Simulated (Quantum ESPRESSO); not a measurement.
Computed results, one entry a study.

## TePb (Fm-3m): modes at Γ and the response to a field

It takes space group Fm-3m (No. 225, cubic). The conventional cell has a = 6.563 Å, b = 6.563 Å, c = 6.563 Å, α = 90.00°, β = 90.00°, γ = 90.00°. Nearest to Te lie 6 Pb at 3.28 Å. Nearest to Pb lie 6 Te at 3.28 Å. Farther neighbours and most contacts between anions are not listed.

```xyz
2
Lattice="-3.2813 0.0000 3.2813 0.0000 3.2813 3.2813 -3.2813 3.2813 0.0000" Properties=species:S:1:pos:R:3 pbc="T T T"
Te   -3.2813    3.2813    3.2813
Pb    0.0000    0.0000    0.0000
```

| Quantity | Value |
| --- | --- |
| method | DFT PBE, scalar-relativistic, plane waves, GBRV ultrasoft pseudopotentials |
| program | Quantum ESPRESSO 7.5 |
| settings of one run | cutoff 50 Ry, 8×8×8 k-mesh, fixed occupations, response threshold 1.00e-18, field response on, q point (0, 0, 0) |
| notes | The field response is not converged in its k mesh. The lowest mode is imaginary for some values of V/V0 and real for others. ε∞, the Born charges and what follows from them are probably not converged in the k mesh. These are harmonic frequencies at zero temperature: anharmonic shifts and linewidths and thermal expansion are left out. Spin-orbit coupling is left out, which can matter for the heavy elements here. |
| space group after relaxation | Fm-3m |
| volume per atom | 35.3 Å³ |
| gap on the k-mesh | 0.803 eV |
| highest optical zone-centre mode (no LO-TO term) | 19.8 cm⁻¹ |
| highest mode moved by the LO-TO term (probably not converged in the k mesh) | 104.6 cm⁻¹ |
| mean high-frequency dielectric constant (probably not converged in the k mesh) | 27.5 |
| largest Born charge in size (third of the trace) (probably not converged in the k mesh) | 5.75 e |
| mean static dielectric constant (probably not converged in the k mesh) | 769.5 |
| imaginary optical modes at the zone centre (no q mesh in this session) | none |

At the PBE level the optical modes of TePb (Fm-3m) at the zone centre (no LO-TO term) lie at 20 cm⁻¹. Along the directions run, the highest mode that the macroscopic field moves lies at 105 cm⁻¹.

Wall times in the study that this comes from, which may hold more runs than are used here (PBE, TePb, 2 atoms), on shared hosts:

| program | run | k-mesh | cutoff | hardware | runs | wall time |
| --- | --- | --- | --- | --- | --- | --- |
| Quantum ESPRESSO's pw.x | SCF | 6×6×6 | 50 Ry | 4 MPI ranks of Arm Neoverse V2 | 1 | 5.1 s |
| Quantum ESPRESSO's pw.x | cell relaxation | 8×8×8 | 60 Ry | 4 MPI ranks of Arm Neoverse V2 | 1 | 78 s |
| Quantum ESPRESSO's pw.x | SCF | 8×8×8 | 50 Ry | 4 MPI ranks of Arm Neoverse V2 | 6 | 10 to 18 s each |
| Quantum ESPRESSO's ph.x | phonons by linear response | 8×8×8 | 50 Ry | 4 MPI ranks of Arm Neoverse V2 | 5 | 2.8 to 3.8 min each |
| Quantum ESPRESSO's dynmat.x | zone-centre modes, IR and Raman | 8×8×8 | 50 Ry | 1 thread of Arm Neoverse V2 | 2 | 0.5 to 0.51 s each |

Each time is that of one step. Some steps read the files of earlier runs, which need not all be listed here.

[Host names and launcher messages were left out of these logs when they were recorded.]

[Logs are printed without paths, hosts, clocks, repeated set-up lines and the standing remarks that a program may print on its own settings, such as how far it seeks lower states.]

[Hosts, paths, dates, database ids (printed as entryN), source tags and the programs' standing remarks are cut or masked in the printed files.]
